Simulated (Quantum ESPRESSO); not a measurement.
**LiF (Griceite): modes at Γ and the response to a field**

Aim: the zone-centre modes of LiF (Griceite).

Main program and level: Quantum ESPRESSO 7.5; DFT LDA, scalar-relativistic, plane waves, PseudoDojo norm-conserving pseudopotentials.

**1. Set-up**

It takes space group Fm-3m (No. 225, cubic). The conventional cell has a = 4.028 Å, b = 4.028 Å, c = 4.028 Å, α = 90.00°, β = 90.00°, γ = 90.00°. Li has 6 F at 2.01 Å nearest. Nearest to F lie 6 Li at 2.01 Å. Farther neighbours and most contacts between anions are not listed.

As a file:

```cif
data_structure
_symmetry_space_group_name_H-M 'P 1'
_symmetry_Int_Tables_number 1
_cell_length_a 2.8482
_cell_length_b 2.8482
_cell_length_c 2.8482
_cell_angle_alpha 60.000
_cell_angle_beta 60.000
_cell_angle_gamma 60.000
_cell_volume 16.34
loop_
_atom_site_label
_atom_site_type_symbol
_atom_site_fract_x
_atom_site_fract_y
_atom_site_fract_z
_atom_site_occupancy
Li1 Li 0.00000 0.00000 0.00000 1
F2 F 0.50000 0.50000 0.50000 1
```

**2. A first look**

Before anything dear is run, a loose run with smearing shows whether this is a metal and how far the cell is from rest.

probe.in reads:

```
&control
   calculation = 'scf'
   prefix = 'x'
   outdir = './tmp'
   pseudo_dir = './pseudo'
   tprnfor = .true.
   tstress = .true.
   verbosity = 'high'
/
&system
   ibrav = 2
   celldm(1) = 7.61181683
   nat = 2
   ntyp = 2
   ecutwfc = 92.0
   occupations = 'smearing'
   smearing = 'gaussian'
   degauss = 0.01
/
&electrons
   conv_thr = 1.0d-07
   mixing_beta = 0.7
   electron_maxstep = 100
/
ATOMIC_SPECIES
 Li      6.9400  Li.upf
 F      18.9984  F.upf
ATOMIC_POSITIONS crystal
 Li     0.000000000   0.000000000   0.000000000
 F      0.500000000   0.500000000   0.500000000
K_POINTS automatic
 8 8 8 0 0 0
```

The run is started by

```console
OMP_NUM_THREADS=1 mpirun -n 4 pw.x -nk 4 -in probe.in > probe.out
```

The log of the run:

```text
[banners, grids, parts of the stress and lines that vanish by symmetry left out]
Program PWSCF v.7.5
     bravais-lattice index     =            2
     lattice parameter (alat)  =       7.6118  a.u.
[...]
kinetic-energy cutoff     =      92.0000  Ry
     charge density cutoff     =     368.0000  Ry
     scf convergence threshold =      1.0E-07
[...]
Exchange-correlation= SLA  PW   NOGX NOGC
                           (   1   4   0   0   0   0   0)
[...]
48 Sym. Ops., with inversion, found
[...]
(     0          1          0      )
                  (     0          0          1      )
[...]
(  0.0000000  1.0000000  0.0000000 )
                  (  0.0000000  0.0000000  1.0000000 )
[...]
(     1          0         -1      )
                  (     0          0         -1      )
[...]
(  0.0000000 -1.0000000  0.0000000 )
[...]
(     0          1         -1      )
                  (     0          1          0      )
[...]
( -1.0000000  0.0000000  0.0000000 )
                  (  0.0000000  1.0000000  0.0000000 )
[...]
number of k points=    29  Gaussian smearing, width (Ry)=  0.0100
[...]
End of self-consistent calculation
[...]
the Fermi energy is     4.7654 ev
!    total energy              =     -63.66079766 Ry
[...]
convergence has been achieved in   7 iterations
[...]
atom    1 type  1   force =     0.00000000    0.00000000   -0.00000000
     atom    2 type  2   force =    -0.00000000   -0.00000000    0.00000000
[...]
Total force =     0.000000     Total SCF correction =     0.000000
[...]
total   stress  (Ry/bohr**3)                   (kbar)     P=      -66.98
[...]
XML data file, charge density, pseudopotentials, collected wavefunctions

   JOB DONE.
```

It took 2.5 s on 4 MPI ranks of Arm Neoverse V1, shared host.

This step gave:

```yaml
volume_per_atom: 8.169 Å³
pressure: -6.698 GPa
gap_on_the_k_mesh: 8.864 eV
```

A gap of 8.9 eV opens on this mesh, so the crystal is taken as an insulator; the start stands at -6.7 GPa.

**3. Relaxation**

The relaxation runs at a cutoff a fifth above that of the response, since stress converges more slowly with the basis than frequencies do. Forces and stress are brought to rest with tight thresholds.

relax.in reads:

```
&control
   calculation = 'vc-relax'
   prefix = 'x'
   outdir = './tmp'
   pseudo_dir = './pseudo'
   tprnfor = .true.
   tstress = .true.
   forc_conv_thr = 2.0d-05
   etot_conv_thr = 1.0d-07
   nstep = 40
/
&system
   ibrav = 2
   celldm(1) = 7.61181683
   nat = 2
   ntyp = 2
   ecutwfc = 110
   occupations = 'fixed'
   nbnd = 7
/
&electrons
   conv_thr = 1.0d-11
   mixing_beta = 0.7
   electron_maxstep = 100
/
&ions
/
&cell
   press_conv_thr = 0.2
/
ATOMIC_SPECIES
 Li      6.9400  Li.upf
 F      18.9984  F.upf
ATOMIC_POSITIONS crystal
 Li     0.000000000   0.000000000   0.000000000
 F      0.500000000   0.500000000   0.500000000
K_POINTS automatic
 8 8 8 0 0 0
```

The run is started by

```console
OMP_NUM_THREADS=1 mpirun -n 4 pw.x -nk 4 -in relax.in > relax.out
```

The log of the run:

```text
[banners, grids, parts of the stress and lines that vanish by symmetry left out]
[banner, memory and clock lines left out]
Program PWSCF v.7.5

[...]
kinetic-energy cutoff     =     110.0000  Ry
     charge density cutoff     =     440.0000  Ry
     scf convergence threshold =      1.0E-11
[...]
energy convergence thresh.=      1.0E-07
     force convergence thresh. =      2.0E-05
     press convergence thresh. =      2.0E-01
     Exchange-correlation= SLA  PW   NOGX NOGC
                           (   1   4   0   0   0   0   0)
[...]
48 Sym. Ops., with inversion, found
[...]
number of k points=    29
[...]
End of self-consistent calculation
[...]
highest occupied, lowest unoccupied level (ev):     0.5007    9.3649
!    total energy              =     -63.66082035 Ry
[...]
convergence has been achieved in   9 iterations
[...]
atom    1 type  1   force =     0.00000000    0.00000000   -0.00000000
     atom    2 type  2   force =     0.00000000    0.00000000   -0.00000000
     Total force =     0.000000     Total SCF correction =     0.000000
[...]
total   stress  (Ry/bohr**3)                   (kbar)     P=      -66.46
[...]
number of bfgs steps    =   0
[...]
CELL_PARAMETERS (alat=  7.61181683)
[...]
ATOMIC_POSITIONS (crystal)
Li              -0.0000000000       -0.0000000000        0.0000000000
F                0.5000000000        0.5000000000        0.5000000000
[...]
New effective cutoffs (rho, wfc):  448.88  112.52
[...]
End of self-consistent calculation
[...]
highest occupied, lowest unoccupied level (ev):     0.7772    9.9549
!    total energy              =     -63.66223196 Ry
[...]
convergence has been achieved in   6 iterations
[...]
atom    1 type  1   force =    -0.00000000   -0.00000000   -0.00000000
     atom    2 type  2   force =     0.00000000    0.00000000    0.00000000
     Total force =     0.000000     Total SCF correction =     0.000000
[...]
total   stress  (Ry/bohr**3)                   (kbar)     P=      -45.29
[...]
number of bfgs steps    =   1
[...]
CELL_PARAMETERS (alat=  7.61181683)
[...]
ATOMIC_POSITIONS (crystal)
Li              -0.0000000000       -0.0000000000        0.0000000000
F                0.5000000000        0.5000000000        0.5000000000
[...]
New effective cutoffs (rho, wfc):  464.67  116.47
[...]
End of self-consistent calculation
[...]
highest occupied, lowest unoccupied level (ev):     1.2214   10.9039
!    total energy              =     -63.66320717 Ry
[...]
convergence has been achieved in   7 iterations
[...]
atom    1 type  1   force =     0.00000000    0.00000000    0.00000000
     atom    2 type  2   force =     0.00000000    0.00000000    0.00000000
     Total force =     0.000000     Total SCF correction =     0.000000
[...]
total   stress  (Ry/bohr**3)                   (kbar)     P=       -6.16
[...]
number of bfgs steps    =   2
[...]
CELL_PARAMETERS (alat=  7.61181683)
[...]
ATOMIC_POSITIONS (crystal)
[...]
New effective cutoffs (rho, wfc):  467.13  117.09
[...]
End of self-consistent calculation
[...]
highest occupied, lowest unoccupied level (ev):     1.2918   11.0544
!    total energy              =     -63.66322227 Ry
[...]
convergence has been achieved in   7 iterations
[...]
atom    1 type  1   force =     0.00000000    0.00000000    0.00000000
     atom    2 type  2   force =     0.00000000    0.00000000    0.00000000
     Total force =     0.000000     Total SCF correction =     0.000000
[...]
total   stress  (Ry/bohr**3)                   (kbar)     P=        0.64
[...]
number of bfgs steps    =   3
[...]
CELL_PARAMETERS (alat=  7.61181683)
[...]
ATOMIC_POSITIONS (crystal)
[...]
New effective cutoffs (rho, wfc):  466.90  117.03
[...]
End of self-consistent calculation
[...]
highest occupied, lowest unoccupied level (ev):     1.2852   11.0403
!    total energy              =     -63.66322243 Ry
[...]
convergence has been achieved in   5 iterations
[...]
atom    1 type  1   force =     0.00000000   -0.00000000    0.00000000
     atom    2 type  2   force =    -0.00000000    0.00000000   -0.00000000
     Total force =     0.000000     Total SCF correction =     0.000000
[...]
total   stress  (Ry/bohr**3)                   (kbar)     P=       -0.01
[...]
number of bfgs steps    =   4
[...]
small trust_radius: resetting bfgs history
[...]
CELL_PARAMETERS (alat=  7.61181683)
[...]
ATOMIC_POSITIONS (crystal)
[...]
New effective cutoffs (rho, wfc):  466.90  117.03
[...]
End of self-consistent calculation
[...]
highest occupied, lowest unoccupied level (ev):     1.2852   11.0403
!    total energy              =     -63.66322243 Ry
[...]
convergence has been achieved in   2 iterations
[...]
atom    1 type  1   force =     0.00000000    0.00000000   -0.00000000
     atom    2 type  2   force =    -0.00000000   -0.00000000    0.00000000
     Total force =     0.000000     Total SCF correction =     0.000000
[...]
total   stress  (Ry/bohr**3)                   (kbar)     P=       -0.00
[...]
bfgs converged in   6 scf cycles and   5 bfgs steps
[...]
End of BFGS Geometry Optimization
     Final enthalpy           =     -63.6632224251 Ry
     File ./tmp/x.bfgs deleted, as requested
[...]
CELL_PARAMETERS (alat=  7.61181683)
[...]
ATOMIC_POSITIONS (crystal)
Li               0.0000000000       -0.0000000000        0.0000000000
F                0.5000000000        0.5000000000        0.5000000000
[...]
Final scf calculation at the relaxed structure.
[...]
kinetic-energy cutoff     =     110.0000  Ry
     charge density cutoff     =     440.0000  Ry
     scf convergence threshold =      1.0E-13
[...]
press convergence thresh. =      2.0E-01
     Exchange-correlation= SLA  PW   NOGX NOGC
                           (   1   4   0   0   0   0   0)
[...]
48 Sym. Ops., with inversion, found
[...]
number of k points=    29
[...]
End of self-consistent calculation
[...]
highest occupied, lowest unoccupied level (ev):     1.2852   11.0403
!    total energy              =     -63.66322064 Ry
[...]
convergence has been achieved in   9 iterations
[...]
atom    1 type  1   force =     0.00000000   -0.00000000    0.00000000
     atom    2 type  2   force =     0.00000000   -0.00000000    0.00000000
     Total force =     0.000000     Total SCF correction =     0.000000
[...]
total   stress  (Ry/bohr**3)                   (kbar)     P=        0.04
[...]
XML data file, charge density, pseudopotentials, collected wavefunctions
```

The job ended after 11 s (4 MPI ranks).

Step by step:

```tsv
step	energy less that of the first step (eV)	largest force (eV/Å)	pressure (GPa)	volume (Å³)
1	0.0000	0.0000	-6.65	16.34
2	-0.0192	0.0000	-4.53	15.79
3	-0.0325	0.0000	-0.62	14.99
4	-0.0327	0.0000	0.06	14.87
5	-0.0327	0.0000	0.00	14.89
6	-0.0327	0.0000	0.00	14.89
7	-0.0327	0.0000	0.00	14.89
```

```tsv
conventional cell, symmetrised	before	after	change
a (Å)	4.028	3.905	-3.1 %
b (Å)	4.028	3.905	-3.1 %
c (Å)	4.028	3.905	-3.1 %
volume (Å³/atom)	8.17	7.44	-8.9 %
```

Final coordinates:

```xyz
2
Lattice="-1.9525 0.0000 1.9525 0.0000 1.9525 1.9525 -1.9525 1.9525 0.0000" Properties=species:S:1:pos:R:3 pbc="T T T"
Li    0.0000    0.0000    0.0000
F    -1.9525    1.9525    1.9525
```

The last row of the table of steps is pw.x's closing run on a basis chosen anew for the final cell, so its energy can jump.

Read from the output:

* volume per atom: 7.443 Å³
* pressure: 0.004 GPa
* gap on the k-mesh: 9.755 eV

The volume changes by -8.9 % from the cell with which this run began.

**4. Self-consistent run for the response**

Perturbation theory inherits every error of the wavefunctions, so the threshold is set near the limit of the arithmetic. With a gap, occupations are fixed, which also allows the response to an electric field.

scf.in reads:

```
&control
   calculation = 'scf'
   prefix = 'x'
   outdir = './tmp'
   pseudo_dir = './pseudo'
   tprnfor = .true.
   tstress = .true.
/
&system
   ibrav = 2
   celldm(1) = 7.37922038
   nat = 2
   ntyp = 2
   ecutwfc = 92.0
   occupations = 'fixed'
   nbnd = 7
/
&electrons
   conv_thr = 1.0d-12
   mixing_beta = 0.7
   electron_maxstep = 100
/
ATOMIC_SPECIES
 Li      6.9400  Li.upf
 F      18.9984  F.upf
ATOMIC_POSITIONS crystal
 Li     0.000000000   0.000000000   0.000000000
 F      0.500000000   0.500000000   0.500000000
K_POINTS automatic
 8 8 8 0 0 0
```

The run is started by

```console
OMP_NUM_THREADS=1 mpirun -n 4 pw.x -nk 4 -in scf.in > scf.out
```

The log of the run:

```text
[banners, grids, parts of the stress and lines that vanish by symmetry left out]
[banner, memory and clock lines left out]
Program PWSCF v.7.5

[...]
kinetic-energy cutoff     =      92.0000  Ry
     charge density cutoff     =     368.0000  Ry
     scf convergence threshold =      1.0E-12
[...]
Exchange-correlation= SLA  PW   NOGX NOGC
                           (   1   4   0   0   0   0   0)
[...]
48 Sym. Ops., with inversion, found
[...]
number of k points=    29
[...]
End of self-consistent calculation
[...]
highest occupied, lowest unoccupied level (ev):     1.2852   11.0404
!    total energy              =     -63.66319802 Ry
[...]
convergence has been achieved in   9 iterations
[...]
atom    1 type  1   force =     0.00000000    0.00000000   -0.00000000
     atom    2 type  2   force =    -0.00000000   -0.00000000    0.00000000
     Total force =     0.000000     Total SCF correction =     0.000000
[...]
total   stress  (Ry/bohr**3)                   (kbar)     P=       -0.10
[...]
XML data file, charge density, pseudopotentials, collected wavefunctions
```

Wall time 1.7 s (4 MPI ranks).

This step gave:

```
pressure : -0.01 GPa
```

The cell stands at -0.01 GPa, close enough for phonons.

(Part 1 of 2 ends here.)

[Host names and launcher messages were left out of these logs when they were recorded.]

[Logs are printed without paths, hosts, clocks, repeated set-up lines and the standing remarks that a program may print on its own settings, such as how far it seeks lower states.]

[Hosts, paths, dates, database ids (printed as entryN), source tags and the programs' standing remarks are cut or masked in the printed files.]
